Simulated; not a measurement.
# Electron–phonon scattering in Nb2AlC (P6_3/mmc), part 2 of 4

How good a conductor is Nb2AlC (P6_3/mmc) when only phonons scatter, and how much computing does the answer need?

DFT LDA, scalar-relativistic, plane waves, PAW; PAW set soft_1.

So far. Step 2 (Rough relaxation): The largest force is now 0.011 eV/Å and the largest stress component 0.30 GPa. Step 3 (Relaxing cell and atoms): The largest force is now 2.4e-5 eV/Å and the largest stress component 0.022 GPa. The relaxed cell has a = 3.085, c = 13.712 Å (conventional setting).

**4. Tight relaxation**

No force is left; the cell is relaxed once more with another smearing and tight thresholds.

Input file input.yaml:

```yaml
crystal:
  lattice:
    - [3.0847776814, 0.0, 0.0]
    - [-1.5423888407, 2.6714958372, 0.0]
    - [0.0, 0.0, 13.7122102408]
  atoms:
    - { symbol: Al, position: [0.3333333333, 0.6666666667, 0.75] }
    - { symbol: Al, position: [0.6666666667, 0.3333333333, 0.25] }
    - { symbol: Nb, position: [0.3333333333, 0.6666666667, 0.0883552253] }
    - { symbol: Nb, position: [0.6666666667, 0.3333333333, 0.5883552253] }
    - { symbol: Nb, position: [0.6666666667, 0.3333333333, 0.9116447747] }
    - { symbol: Nb, position: [0.3333333333, 0.6666666667, 0.4116447747] }
    - { symbol: C, position: [0.0, 0.0, 0.0] }
    - { symbol: C, position: [0.0, 0.0, 0.5] }
kpoints:
  mp_grid: { grid: [12, 12, 2] }
hamiltonian:
  xc: lda
  pseudopotentials: { kind: paw, paw: { folder: soft_1 }, xc_functional: pbe }
scf:
  occupations: { method: methfessel_paxton, width: 0.2 }
output:
  forces: true
  stress: true
  eigenvalues: true
relax:
  adjacent_minimum: "off"
  f_tol: 0.001
  max_steps: 60
  cell: { stress_tol: 0.01 }
```

Launch:

```sh
$ dft run input.yaml --threads 8 --pin off --max-ram 20480MiB --backend cpu --events-out ev --progress --plain --runs-dir out
```

Numbers of over 12 decimals in the logs are rounded to 6 here.

Log:

```text
[the first part of the log is left out]
  atom   2  Al    -0.00000000    -0.00000000    -0.00000000
  atom   3  Nb    -0.00000000     0.00000000     0.00007469
  atom   4  Nb    -0.00000000    -0.00000000     0.00007469
  atom   5  Nb    -0.00000000    -0.00000000    -0.00007469
  atom   6  Nb    -0.00000000     0.00000000    -0.00007469
  atom   7  C     -0.00000000     0.00000000     0.00000000
  atom   8  C     -0.00000000     0.00000000     0.00000000
  max |Σ_I F_I| component: 9.95e-17 eV/Å
--- Stress (GPa, compression-positive) ---
[...]
cell:  # Å, volume = 112.4961 Å³
    - [3.074281, 0.0, 0.0]
    - [-1.537141, 2.662406, 0.0]
    - [0.0, 0.0, 13.744201]
  atoms:
    - { symbol: Al, position: [0.333333, 0.666667, 0.75] }
    - { symbol: Al, position: [0.666667, 0.333333, 0.250000] }
    - { symbol: Nb, position: [0.333333, 0.666667, 0.089264] }
    - { symbol: Nb, position: [0.666667, 0.333333, 0.589264] }
    - { symbol: Nb, position: [0.666667, 0.333333, 0.910736] }
    - { symbol: Nb, position: [0.333333, 0.666667, 0.410736] }
    - { symbol: C, position: [0, 0, 0.0] }
    - { symbol: C, position: [0, 0, 0.500000] }
[key lines of the parts left out:]
P = ⅓ Tr σ = -0.0033 GPa (-0.033 kbar)
```

Elapsed: 8.8 s, on 8 threads of Arm Neoverse V2, shared host; peak memory 0.62 GiB.

The steps of the relaxation:

```
step  energy less that of the first step (eV)  largest force component (eV/Å)  pressure (GPa)  volume (Å³)
   1                                   0.0000                          0.3124           -0.09       113.00
   2                                   0.0132                          0.3901            1.58       111.10
   3                                  -0.0099                          0.0244           -0.25       112.61
   4                                  -0.0101                          0.0041            0.07       112.46
   5                                  -0.0101                          0.0001            0.00       112.50
   6                                  -0.0099                          0.0001            0.00       112.50
```

The log counts 1 steps on a newly chosen plane-wave basis, not all of them marked here; energy and pressure can jump at such steps. Relaxation step 2 was tried and not accepted.

```
conventional cell, symmetrised  before   after  change
                         a (Å)   3.085   3.074  -0.3 %
                         b (Å)   3.085   3.074  -0.3 %
                         c (Å)  13.712  13.744  +0.2 %
              volume (Å³/atom)   14.13   14.06  -0.4 %
```

The atoms that moved most (Å, as changes of fractional coordinates times the final cell):

```
atom     dx     dy      dz  length
 Nb3  0.000  0.000   0.012   0.012
 Nb4  0.000  0.000   0.012   0.012
 Nb6  0.000  0.000  -0.012   0.012
 Nb5  0.000  0.000  -0.012   0.012
```

The relaxed structure:

```cif
data_structure
_symmetry_space_group_name_H-M 'P 1'
_symmetry_Int_Tables_number 1
_cell_length_a 3.0743
_cell_length_b 3.0743
_cell_length_c 13.7442
_cell_angle_alpha 90.000
_cell_angle_beta 90.000
_cell_angle_gamma 120.000
_cell_volume 112.50
loop_
_atom_site_label
_atom_site_type_symbol
_atom_site_fract_x
_atom_site_fract_y
_atom_site_fract_z
_atom_site_occupancy
Al1 Al 0.33333 0.66667 0.75000 1
Al2 Al 0.66667 0.33333 0.25000 1
Nb3 Nb 0.33333 0.66667 0.08926 1
Nb4 Nb 0.66667 0.33333 0.58926 1
Nb5 Nb 0.66667 0.33333 0.91074 1
Nb6 Nb 0.33333 0.66667 0.41074 1
C7 C 0.00000 0.00000 0.00000 1
C8 C 0.00000 0.00000 0.50000 1
```

This step gave:

```
pressure        : -0.003339 GPa
volume per atom : 14.06 Å³/atom
```

The largest force is now 7.5e-5 eV/Å and the largest stress component 0.0058 GPa, small enough for phonons.

**5. Phonons by linear response: q 2×2×1, k 6×6×1**

Before any scattering is computed, the phonons show whether the structure is a minimum.

Input file input.yaml:

```yaml
crystal:
  lattice:
    - [3.0742812555, 0.0, 0.0]
    - [-1.5371406278, 2.6624056657, 0.0]
    - [0.0, 0.0, 13.7442009242]
  atoms:
    - { symbol: Al, position: [0.3333333333, 0.6666666667, 0.75] }
    - { symbol: Al, position: [0.6666666667, 0.3333333333, 0.25] }
    - { symbol: Nb, position: [0.3333333333, 0.6666666667, 0.0892644242] }
    - { symbol: Nb, position: [0.6666666667, 0.3333333333, 0.5892644242] }
    - { symbol: Nb, position: [0.6666666667, 0.3333333333, 0.9107355758] }
    - { symbol: Nb, position: [0.3333333333, 0.6666666667, 0.4107355758] }
    - { symbol: C, position: [0.0, 0.0, 0.0] }
    - { symbol: C, position: [0.0, 0.0, 0.5] }
kpoints:
  mp_grid: { grid: [6, 6, 1] }
hamiltonian:
  xc: lda
  pseudopotentials: { kind: paw, paw: { folder: soft_1 }, xc_functional: pbe }
scf:
  occupations: { method: methfessel_paxton, width: 0.2 }
output:
  eigenvalues: true
phonons:
  method: dfpt
  qmesh: [2, 2, 1]
  temperatures: { t_max: 1000, t_step: 50 }
  qpath:
    path:
      - [[0.0, 0.0, 0.0], [0.5, 0.0, 0.0], [0.33333333, 0.33333333, 0.0], [0.0, 0.0, 0.0], [0.0, 0.0, 0.5], [0.5, 0.0, 0.5], [0.33333333, 0.33333333, 0.5], [0.0, 0.0, 0.5]]
      - [[0.5, 0.0, 0.5], [0.5, 0.0, 0.0]]
      - [[0.33333333, 0.33333333, 0.5], [0.33333333, 0.33333333, 0.0]]
    npoints: 10
```

Log:

```text
[...]
Crystal: 8 atoms, lattice volume = 112.496 Å³
Basis set: ecut = 420 eV, 2193 PW (Γ), exchange–correlation on 48×48×192 points (8 copies of the dense FFT grid, shifted against one another)
Bands: 41, of which v1, the nominal top of the filled ones, is band 33 counted from 1 (32 counted from 0)
Symmetry: 24 space group operations
k-points: 7 of 36
[...]
SCF iter   1: F=—  HF=-19292.436981 eV  |F-HF|=—  |Δ(HF+E_count)|=         —  Δρ=1.09e-1  dr2=2.05e1  ethr=3.10e-3  ⟨swp⟩=5.6  Hψ=1169  notcnv=0
[...]
SCF iter  11: F=-19286.861667 eV  HF=-19286.861667 eV  |F-HF|=0.00e0  |Δ(HF+E_count)|=  3.64e-12  S|Δr|=    0.00e0  Δρ=3.41e-8  dr2=1.73e-12  ethr=1.00e-12  ⟨swp⟩=10.7  Hψ=1341  notcnv=0
SCF 1 converged in 11 iterations: F = -19286.861667 eV  dr2 = 1.73e-12
[...]
phonons: the bands overlap, so this run is a metal and interpolates without the dipole-dipole term. If the crystal is really an insulator or semiconductor, its LO-TO splitting is missing
NSCF: frozen V_eff on 7 k-points
[...]
DFPT response loops at q = (0, 0, 0) (fractional): preconditioner auto → Kerker (q_TF=auto, 2.496 Å⁻¹) (partly filled bands, converged f_vac=0.000); β = 1.00, the filter's whole step (`scf.mixing.beta` (0.50) is not read by the response loops under this deck's `scf.mixing.preconditioner`; to damp them name `kerker` or `kerker_dos`, under which they read `scf.mixing.beta`, and type it under 1.00, their step now; both keys bind the ground state too); Broyden in place of MSR1
[...]
SCF converged after 11 iterations
Stability not checked: this state was not tested for a lower state beside it, because cold or Methfessel-Paxton smearing, or corrected tetrahedra, fill the levels in a way that the test cannot read (fill_not_monotonic; see scf.lower_state_search)
Free energy (F): -19286.861667 eV
[...]
Internal energy: -19286.855372 eV  (E = F + TS)
E sigma→0 (E₀):  -19286.860093 eV
Entropy (-TS):   -0.006295 eV (-0.787 meV/atom)
Fermi energy:    15.064283 eV
[...]
--- Band table (eV; the first three rows and the last of 7) ---
  k-point 0: bands = [... 29 lower, 14.1586, 14.7261, 14.7261, 14.7564, 14.7564, 16.1904, 16.1904, 16.3025, ... 4 higher]
  k-point 1: bands = [... 29 lower, 13.7277, 13.9113, 14.7540, 14.9184, 15.2769, 15.3458, 15.9410, 16.0143, ... 4 higher]
  k-point 2: bands = [... 29 lower, 13.4796, 13.6204, 13.7761, 15.9217, 16.1952, 16.2621, 16.4593, 16.6990, ... 4 higher]
  k-point 6: bands = [... 29 lower, 13.1741, 13.4791, 13.4791, 13.6303, 14.6795, 16.3226, 16.3226, 16.9467, ... 4 higher]
--- Phonons (Γ-DFPT): 6 representative perturbations + reference (Σ response iterations 21) ---
  ASR residual: 1.578e-5 → 0.000e0 eV/Å²; symmetrization residual: 1.377e-6 eV/Å²
  ASR residual per site (eV/Å²): 7.81e-6 7.81e-6 1.16e-5 1.16e-5 1.16e-5 1.16e-5 1.58e-5 1.58e-5
  Γ frequencies (cm⁻¹): 0.00 0.00 0.00 83.55 83.55 125.74 143.33 143.33 185.88 185.88 186.31 186.31 187.90 187.90 245.40 300.79 347.39 354.62 651.48 653.20 654.64 654.64 657.43 657.43
--- Phonons (arbitrary-q DFPT): 2 irreducible q on the 2×2×1 mesh ---
  q = [0.0000, 0.0000, 0.0000] (star 1, of the zone-centre solve; hermiticity 1.32e-7, symmetrization 3.24e-11): -0.00 -0.00 0.00 83.55 83.55 125.74 143.33 143.33 185.88 185.88 186.31 186.31 187.90 187.90 245.40 300.79 347.39 354.62 651.48 653.20 654.64 654.64 657.43 657.43
  q = [0.0000, -0.5000, 0.0000] (star 3, 9 solved perturbations on 13 of 36 k-point pairs; hermiticity 1.32e-7, symmetrization 1.37e-10): 150.26 158.21 169.07 174.80 192.41 199.63 201.40 210.36 216.70 218.27 251.30 252.95 260.67 275.88 287.20 303.53 345.05 351.41 624.83 625.29 644.52 656.90 657.31 658.46
  sum rule: each row above includes the acoustic sum rule's correction from the zone centre's row sums; it moved no ω² by more than (0.60 cm⁻¹)²
  mesh force constants: q→R imaginary residual 1.59e-17; ASR residual 1.578e-5 → 0.000e0 eV/Å²; symmetrization residual 1.066e-14 eV/Å²
  interpolated dispersion: 93 rows × 24 modes
  density of states and harmonic sums: on the 24×24×5 q-mesh, interpolated from the force constants of a 2×2×1 supercell (no non-analytic term)
  largest difference from the sums on the solved wave vectors: F 1.13e-1 eV, S 1.78e-4 and C_V 6.45e-5 eV/K
  zero-point energy: 0.487644 eV/cell   skipped modes (ω ≤ 0): 3   left out of the sums: 4.34e-5 of the cell's modes: C_V's classical limit lies that fraction below 3 k_B per atom; for a crystal, a wire or a layer, F and S can be off by more, and a phonons.interpolated_qmesh denser along its periods is the remedy for the sampling
```

Run time: 18 s. Hardware: 8 threads; peak memory 0.74 GiB.

Reading the cycles: dr2 is the Hartree energy of the density residual (eV), the measure of convergence; HF is the Harris–Foulkes estimate of the energy, which meets the free energy F at convergence.

Numbers from this step:

| Quantity | Value |
| --- | --- |
| zero-point energy | 0.4876 eV/cell |
| share of imaginary modes in the plain interpolation between solved wavevectors | 0 |
| highest frequency, solved or plainly interpolated | 658.5 cm⁻¹ |
| Debye temperature (second moment) | 706 K |

Solved on the 2×2×1 mesh alone; all other wavevectors are interpolated, and an axis with one point has no dispersion of its own. Phonon branches along the path, in cm⁻¹:

```
    point  branch 1  branch 2  branch 3  branch 4  branch 21  branch 22  branch 23  branch 24
        Γ         0         0         0        84        655        655        657        657
  halfway       107       119       134       144        651        656        656        656
        M       150       158       169       175        644        657        657        658
  halfway       155       160       190       192        646        654        657        657
        K       160       160       198       206        650        650        656        656
  halfway       112       142       148       161        652        653        654        658
        Γ         0         0         0        84        655        655        657        657
  halfway        26        26        40        73        655        655        657        657
        A        51        51        51        51        656        656        656        656
  halfway       120       120       128       128        653        653        656        656
        L       154       154       172       172        651        651        658        658
  halfway       158       158       190       190        652        652        655        655
        H       159       159       203       203        653        653        653        653
  halfway       129       129       148       148        654        654        655        655
        A        51        51        51        51        656        656        656        656
jump to L       154       154       172       172        651        651        658        658
  halfway       151       157       170       174        646        656        657        658
        M       150       158       169       175        644        657        657        658
jump to H       159       159       203       203        653        653        653        653
  halfway       160       160       200       205        651        651        655        655
        K       160       160       198       206        650        650        656        656
```

Among the solved wavevectors the lowest mode, translations apart, is 83.5 cm⁻¹, so these are real on this k mesh.

(Part 2 of 4 ends here.)

[Logs are printed without paths, hosts, clocks, repeated set-up lines and the standing remarks that a program may print on its own settings, such as how far it seeks lower states.]

[Hosts, paths, dates, database ids (printed as entryN), source tags and the programs' standing remarks are cut or masked in the printed files.]
